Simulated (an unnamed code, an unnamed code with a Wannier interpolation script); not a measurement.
**Settings in Wannier-interpolated G0W0: Rb2PdC2 (P-3m1)**

How do the Wannier model and the GW settings move the interpolated bands of Rb2PdC2 (P-3m1)?

Program: the unnamed code. Level of theory: maximally localised Wannier functions, LDA, plane waves, PAW; PAW set soft_1. Results are calculated unless marked as measured.

### 1. The structure

Symmetry: P-3m1, No. 164, trigonal system. Conventional cell: a = 5.358 Å, b = 5.358 Å, c = 5.289 Å, α = 90.00°, β = 90.00°, γ = 120.00°. Rb has 6 C at 3.14 to 3.58 Å and 3 Pd at 3.42 Å nearest. Nearest to Pd lie 4 C at 2.01 to 3.27 Å and 6 Rb at 3.42 Å. Nearest to C lie 1 C at 1.26 Å and 2 Pd at 2.01 to 3.27 Å and 6 Rb at 3.14 to 3.58 Å. Farther neighbours are not listed.

The cell and positions come from the Crystallography Open Database and are kept as given unless a step says otherwise.

### 2. Wannier model on 12×12×8

Localised functions give a small Hamiltonian that interpolates between mesh points at no cost.

Input file input.yaml:

```yaml
crystal:
  lattice:
    - [5.3581, 0.0, 0.0]
    - [-2.67905, 4.640250716, 0.0]
    - [0.0, 0.0, 5.2888]
  atoms:
    - { symbol: Rb, position: [0.3333333333, 0.6666666667, 0.2775] }
    - { symbol: Rb, position: [0.6666666667, 0.3333333333, 0.7225] }
    - { symbol: Pd, position: [0.0, 0.0, 0.0] }
    - { symbol: C, position: [0.0, 0.0, 0.3809] }
    - { symbol: C, position: [0.0, 0.0, 0.6191] }
kpoints:
  mp_grid: { grid: [6, 6, 4] }
hamiltonian:
  xc: lda
  pseudopotentials: { kind: paw, paw: { folder: soft_1 }, xc_functional: pbe }
scf:
  occupations: { method: fixed }
  n_extra_bands: 69
output:
  wannier:
    kmesh: [12, 12, 8]
    projections:
      - { species: C, l: p, shell: 2 }
      - { species: Pd, l: d, shell: 4 }
      - { species: Rb, l: s, shell: 5 }
    minimise: true
    write_hr: true
    seedname: w
    conv_tol: 1.0e-06
    max_iter: 20000
    stability_check: false
    disentanglement:
      window: [0.44, 16.45]
      frozen_window: [0.44, 8.49]
      conv_tol: 1.0e-08
```

On the command line:

```console
$ dft run input.yaml --threads 4 --pin off --max-ram 18432MiB --backend cpu --events-out ev --progress --plain --runs-dir out
```

Numbers of over 12 decimals in the logs are rounded to 6 here.

Output:

```text
scf.n_extra_bands = 69 over 22 filled bands (N_el = 44.0): the run solves 91 bands
Engine: dft, aarch64-unknown-linux-gnu
Pseudopotentials: kind: paw
Pseudopotential: Rb, paw, valence charge 9, recommended cutoff 420 eV (normal), soft_1/Rb.paw
Pseudopotential: Pd, paw, valence charge 18, recommended cutoff 420 eV (normal), soft_1/Pd.paw
Pseudopotential: C, paw, valence charge 4, recommended cutoff 420 eV (normal), soft_1/C.paw
Functional definition: SPW92
  exchange = slater_x
  correlation = pw_c
Crystal: 5 atoms, lattice volume = 131.495 Å³
Basis set: ecut = 420 eV, 2567 PW (Γ)
Bands: 91, of which v1, the nominal top of the filled ones, is band 22 counted from 1 (21 counted from 0)
Symmetry: 12 space group operations
Space group: P-3m1 (ITA 164), of the structure as read, at distance tolerance 5.1e-5 Å
k-points: 24 of 144
Non-local potential: Rb, projectors of the file, l = 0: 3, l = 1: 2, l = 2: 2
Non-local potential: Pd, projectors of the file, l = 0: 2, l = 1: 2, l = 2: 2, l = 3: 1
Non-local potential: C, projectors of the file, l = 0: 2, l = 1: 2, l = 2: 1
PAW form: soft (Blöchl's): semilocal exchange-correlation on the pseudo side does not see the compensation charge
PAW frozen core: Rb, regenerated for the run's functional, and the local potential with it (the file was generated under x = pbe(κ = 0.804, μ = 0.219515), c = pbe(β = 0.066725))
PAW frozen core: Pd, regenerated for the run's functional, and the local potential with it (the file was generated under x = pbe(κ = 0.804, μ = 0.219515), c = pbe(β = 0.066725))
PAW frozen core: C, regenerated for the run's functional, and the local potential with it (the file was generated under x = pbe(κ = 0.804, μ = 0.219515), c = pbe(β = 0.066725))
PAW one-centre angular grid: Rb, 110 points (default); XC on 64 Gauss nodes
PAW one-centre angular grid: Pd, 590 points (default); XC on 64 Gauss nodes
PAW one-centre angular grid: C, 110 points (default); XC on 64 Gauss nodes
Initial density: superposition of atomic densities (chi_scale 0.1, normalization cell, long waves kept (reshape's long-wave potential 0.00 eV rms))
Initial wavefunctions: pseudopotential atomic-orbital guess
Functional: x = slater, c = lda
SCF iter   1: F=—  HF=-13688.361786 eV  |F-HF|=—  |Δ(HF+E_count)|=         —  Δρ=2.90e-1  dr2=2.12e2  ethr=3.10e-3  ⟨swp⟩=4.1  Hψ=7878  notcnv=0  defer=1592
preconditioner: auto → Resta (q_TF=auto, 2.273 Å⁻¹)  ε∞=1.6  [insulator: Δε(μ)=0.012 eV  Ē_g=23.875 eV  n_scr=20 (ndim 8)  ℏωp=17.7 eV  f_vac=0.000  ε∞_Penn≈1.6]
SCF iter   2: F=—  HF=-13729.673432 eV  |F-HF|=—  |Δ(HF+E_count)|=    4.13e1  Δρ=3.05e-1  dr2=1.83e2  ethr=3.10e-3  ⟨swp⟩=4.0  Hψ=4309  notcnv=0  defer=1573
[...]
SCF iter  11: F=—  HF=-13671.698667 eV  |F-HF|=—  |Δ(HF+E_count)|=   2.52e-6  Δρ=9.08e-6  dr2=2.32e-7  ethr=2.48e-8  ⟨swp⟩=1.4  Hψ=1657  notcnv=0  defer=1496
SCF iter  12: F=-13671.698667 eV  HF=-13671.698667 eV  |F-HF|=2.42e-9  |Δ(HF+E_count)|=   4.48e-8  Δρ=1.39e-6  dr2=3.16e-9  ethr=2.27e-10  ⟨swp⟩=12.6  Hψ=17796  notcnv=0
SCF 1 converged in 12 iterations: F = -13671.698667 eV  dr2 = 3.16e-9
[...]
NSCF: frozen V_eff on 134 k-points
the Wannier pass solved 134 of the 1152 points of its mesh, and has the states at the others by symmetry: states obtained by the crystal's operations at points that were solved too leave a residual of 6.11e-13 eV (read by the count's bands and the next), within 1.11e-5 eV
SCF converged after 12 iterations
Free energy (F): -13671.698667 eV
Harris-Foulkes:  -13671.698667 eV  (|F-HF|=2.42e-9)
Internal energy: -13671.698667 eV  (E = F + TS)
E sigma→0 (E₀):  -13671.698667 eV
Fermi energy:    5.053035 eV
--- Per-component energies (eV) ---
  E_band       = -535.900788
  E_kinetic    = 980.734099
  E_local      = -5055.209115  (includes V_loc(G=0)·N_el)
  E_nonlocal   = 810.005867
  E_hartree    = 1902.936064
  E_xc         = -474.000404
  E_vxc        = -544.770832  (∫ρ·V_xc dr)
  E_paw        = -8923.581755  (= ΣΔE_a)
  E_vpaw       = -532.530538  (= ΣTr[D̂ρ^β])
  E_aug_tail   = 0.000188  (compensation charges beyond the density's cutoff)
  E_ewald      = -2913.932528
  E_core_change = 1.348917  (= ΣΔE_core)
  E_smearing   = -0.000000  (= −TS)
  E_closure    = -0.000000  (closes the sum)
  Σ components = -13671.698667   (vs F -13671.698667, Δ=0.00e0)
--- Band table (eV; the first three rows and the last of 24) ---
  k-point 0: bands = [... 18 lower, 3.2391, 3.6256, 3.9920, 3.9920, 8.6859, 8.7444, 10.0492, 10.0492, ... 65 higher]
  k-point 1: bands = [... 18 lower, 3.9817, 3.9817, 4.2086, 4.2086, 8.4053, 8.4053, 8.5800, 9.3593, ... 65 higher]
  k-point 2: bands = [... 18 lower, 3.9819, 3.9819, 5.0460, 5.0460, 7.4070, 7.4070, 8.6458, 9.5275, ... 65 higher]
  k-point 23: bands = [... 18 lower, 3.9883, 4.3431, 5.0095, 5.0095, 7.1078, 7.1078, 9.6107, 9.6107, ... 65 higher]
Wannier search: line search 1 of at most 20000: gauge-dependent spread (as the search counts it) 173.5470640 Å², largest recent change 1.3e1 Å² against conv_tol 1.0e-6 Å², 0 stops escaped
Wannier search: line search 100 of at most 20000: gauge-dependent spread (as the search counts it) 4.4644814 Å², largest recent change 1.9e-1 Å² against conv_tol 1.0e-6 Å², 0 stops escaped
Wannier search: line search 200 of at most 20000: gauge-dependent spread (as the search counts it) 3.8874804 Å², largest recent change 8.0e-3 Å² against conv_tol 1.0e-6 Å², 0 stops escaped
Wannier search: line search 300 of at most 20000: gauge-dependent spread (as the search counts it) 3.6354421 Å², largest recent change 4.5e-4 Å² against conv_tol 1.0e-6 Å², 0 stops escaped
Wannier search: line search 400 of at most 20000: gauge-dependent spread (as the search counts it) 3.6200537 Å², largest recent change 4.1e-5 Å² against conv_tol 1.0e-6 Å², 0 stops escaped
Wannier search: line search 500 of at most 20000: gauge-dependent spread (as the search counts it) 3.6191458 Å², largest recent change 4.6e-6 Å² against conv_tol 1.0e-6 Å², 0 stops escaped
```

The job ended after 2.4 min (4 threads of Arm Neoverse V2, shared host; peak memory 5.1 GiB; 9.1 min of CPU time).

This step gave:

```yaml
gauge_invariant_spread: 33.83 Å²
diagonal_spread: 0.08377 Å²
off_diagonal_spread: 3.535 Å²
total_spread: 37.45 Å²
least_projectability: 7.68e-9
localisation_steps: 551
disentanglement_steps: 8896
r_m_s_interpolation_error: 0.003806 eV
r_m_s_error_near_the_gap: 0.001926 eV
```

Near the gap the model misses directly solved bands by 1.9 meV r.m.s. and by 43 meV at most in the window tested. This tests the starting bands, not the corrections carried with them.

### 3. G0W0: 6×6×4 mesh, 548 empty bands, screening to 150 eV, PAW set soft_1 files

Now the one-shot GW correction: screening in the RPA, then the self-energy of the levels asked for.

This step: G0W0 on LDA, plane waves, PAW; PAW set soft_1.

input.yaml, the sections that differ from step 2:

```yaml
scf:
  occupations: { method: fixed }
gw:
  n_empty_bands: 548
  ecut_chi: 150.0
  qp_bands: [v8, c2]
  screening: { model: contour_deformation }
# crystal, kpoints, hamiltonian: as in step 2
# output: removed
```

Output:

```text
[...]
Crystal: 5 atoms, lattice volume = 131.495 Å³
Basis set: ecut = 420 eV, 2567 PW (Γ)
Bands: 27, of which v1, the nominal top of the filled ones, is band 22 counted from 1 (21 counted from 0)
Symmetry: 12 space group operations
[...]
k-points: 24 of 144
[...]
0    22      3.9922   -30.7905     4.9924   -25.3651  0.6543     3.5492     3.5592  root
[...]
23    21      5.0097   -26.2562     3.0453   -22.8523  0.6959     4.6462     4.6511  root
    23    22      5.0097   -26.2562     3.0453   -22.8523  0.6959     4.6462     4.6511  root
    23    23      7.1079    -6.9495    -3.2789   -10.7628  0.7606     7.6515     7.6422  root
    23    24      7.1079    -6.9495    -3.2789   -10.7628  0.7606     7.6515     7.6422  root
[key lines of the parts left out:]
SCF converged after 11 iterations
Free energy (F): -13671.698667 eV
Fermi energy:    5.053194 eV
```

The job ended after 58 min (4 threads; peak memory 2.6 GiB; 3.8 h of CPU time).

The G0W0 gap on the mesh is 2.402 eV.

### 4. G0W0: 3×3×2 mesh, 548 empty bands, screening to 150 eV, PAW set soft_1 files

input.yaml: that of step 3 with these lines changed.

```diff
@@ -12,3 +12,3 @@
 kpoints:
-  mp_grid: { grid: [6, 6, 4] }
+  mp_grid: { grid: [3, 3, 2] }
 hamiltonian:
```

Output:

```text
[...]
Crystal: 5 atoms, lattice volume = 131.495 Å³
Basis set: ecut = 420 eV, 2567 PW (Γ)
Bands: 27, of which v1, the nominal top of the filled ones, is band 22 counted from 1 (21 counted from 0)
Symmetry: 12 space group operations
[...]
k-points: 6 of 18
[...]
0    22      4.0813   -30.6869     5.0210   -25.2900  0.6437     3.6968     3.7053  root
[...]
5    21      5.1020   -26.7780     3.4980   -22.9423  0.6743     4.7586     4.7644  root
     5    22      5.1020   -26.7780     3.4980   -22.9423  0.6743     4.7586     4.7644  root
     5    23      7.1144    -6.7376    -3.5917   -10.7674  0.7343     7.5609     7.5524  root
     5    24      7.1144    -6.7376    -3.5917   -10.7674  0.7343     7.5609     7.5524  root
[key lines of the parts left out:]
SCF converged after 11 iterations
Free energy (F): -13671.473287 eV
Fermi energy:    5.140424 eV
```

Wall time 97 s (4 threads); peak memory 2.3 GiB; 6.2 min of CPU time.

The G0W0 gap on the mesh is 2.460 eV.

### 5. G0W0: 6×6×4 mesh, 254 empty bands, screening to 90 eV, PAW set soft_1 files

input.yaml: that of step 4 with these lines changed.

```diff
@@ -12,3 +12,3 @@
 kpoints:
-  mp_grid: { grid: [3, 3, 2] }
+  mp_grid: { grid: [6, 6, 4] }
 hamiltonian:
@@ -19,4 +19,4 @@
 gw:
-  n_empty_bands: 548
-  ecut_chi: 150.0
+  n_empty_bands: 254
+  ecut_chi: 90
   qp_bands: [v8, c2]
```

Output:

```text
[...]
Crystal: 5 atoms, lattice volume = 131.495 Å³
Basis set: ecut = 420 eV, 2567 PW (Γ)
Bands: 27, of which v1, the nominal top of the filled ones, is band 22 counted from 1 (21 counted from 0)
Symmetry: 12 space group operations
[...]
k-points: 24 of 144
[...]
0    22      3.9922   -30.7905     5.1240   -25.3651  0.6559     3.6861     3.6908  root
[...]
23    21      5.0097   -26.2562     3.2078   -22.8523  0.6999     4.8122     4.8136  root
    23    22      5.0097   -26.2562     3.2078   -22.8523  0.6999     4.8122     4.8136  root
    23    23      7.1079    -6.9495    -3.1772   -10.7628  0.7617     7.7577     7.7440  root
    23    24      7.1079    -6.9495    -3.1772   -10.7628  0.7617     7.7577     7.7440  root
[key lines of the parts left out:]
SCF converged after 11 iterations
Free energy (F): -13671.698667 eV
Fermi energy:    5.053194 eV
```

The job ended after 9.1 min (4 threads; peak memory 1.1 GiB).

The G0W0 gap on the mesh is 2.325 eV.

### 6. Interpolated results

Times are wall times on 4 threads of Arm Neoverse V2, shared host, good to a factor of about two.

```csv
GW mesh,empty bands,cutoff (eV),frequency,gap on mesh (eV),gap over zone (eV),direct gap (eV),valence width (eV),GW time
6×6×4,548,150,contour deformation,2.402,2.402,2.402,4.717,58 min
3×3×2,548,150,contour deformation,2.460,2.259,2.259,4.736,97 s
6×6×4,254,90,contour deformation,2.325,2.325,2.325,4.701,9.1 min
```

### 7. Summary of results

| Item | Value |
| --- | --- |
| 6×6×4 mesh, 548 empty bands, screening to 150 eV, PAW set soft_1 files | 2.40 eV |
| 3×3×2 mesh, 548 empty bands, screening to 150 eV, PAW set soft_1 files | 2.26 eV |
| 6×6×4 mesh, 254 empty bands, screening to 90 eV, PAW set soft_1 files | 2.33 eV |

In words: The largest change, −0.14 eV in the gap over the zone, comes with 3×3×2 mesh, 548 empty bands, screening to 150 eV, PAW set soft_1 files. The first run is a reference, not a converged one, and where a row moves several settings no single cause can be named. Rows on another GW mesh add that mesh's corrections to the bands of the one model. With 3×3×2 mesh, 548 empty bands, screening to 150 eV, PAW set soft_1 files the gap over the zone moves by −0.14 eV and that on the mesh by +0.06 eV. With 6×6×4 mesh, 254 empty bands, screening to 90 eV, PAW set soft_1 files the gap over the zone moves by −0.08 eV and that on the mesh by −0.08 eV. Gaps over the zone and on the mesh differ where an edge lies off the mesh, or where a GW run starts from another density: the starting gap over the zone is 1.536 eV, on the GW meshes it is 1.536 eV and 1.680 eV. The runs have no spin polarisation. For a closed low-spin shell that is the natural state; where a d or f shell is open it is a constraint, and the gap is then not the crystal's own. With d states at the gap, one-shot GW leans hard on its start. The many-body steps are scalar-relativistic: spin-orbit coupling is not in them.

[Paths, hosts, dates, memory and timing lines, banners, echoed tables and standing remarks are left out of the program output.]

[Logs are printed without paths, hosts, clocks, repeated set-up lines and the standing remarks that a program may print on its own settings, such as how far it seeks lower states.]

[Runs of the session that timed out or met a known fault of the program may be left out.]

[Hosts, paths, dates, database ids (printed as entryN), source tags and the programs' standing remarks are cut or masked in the printed files.]
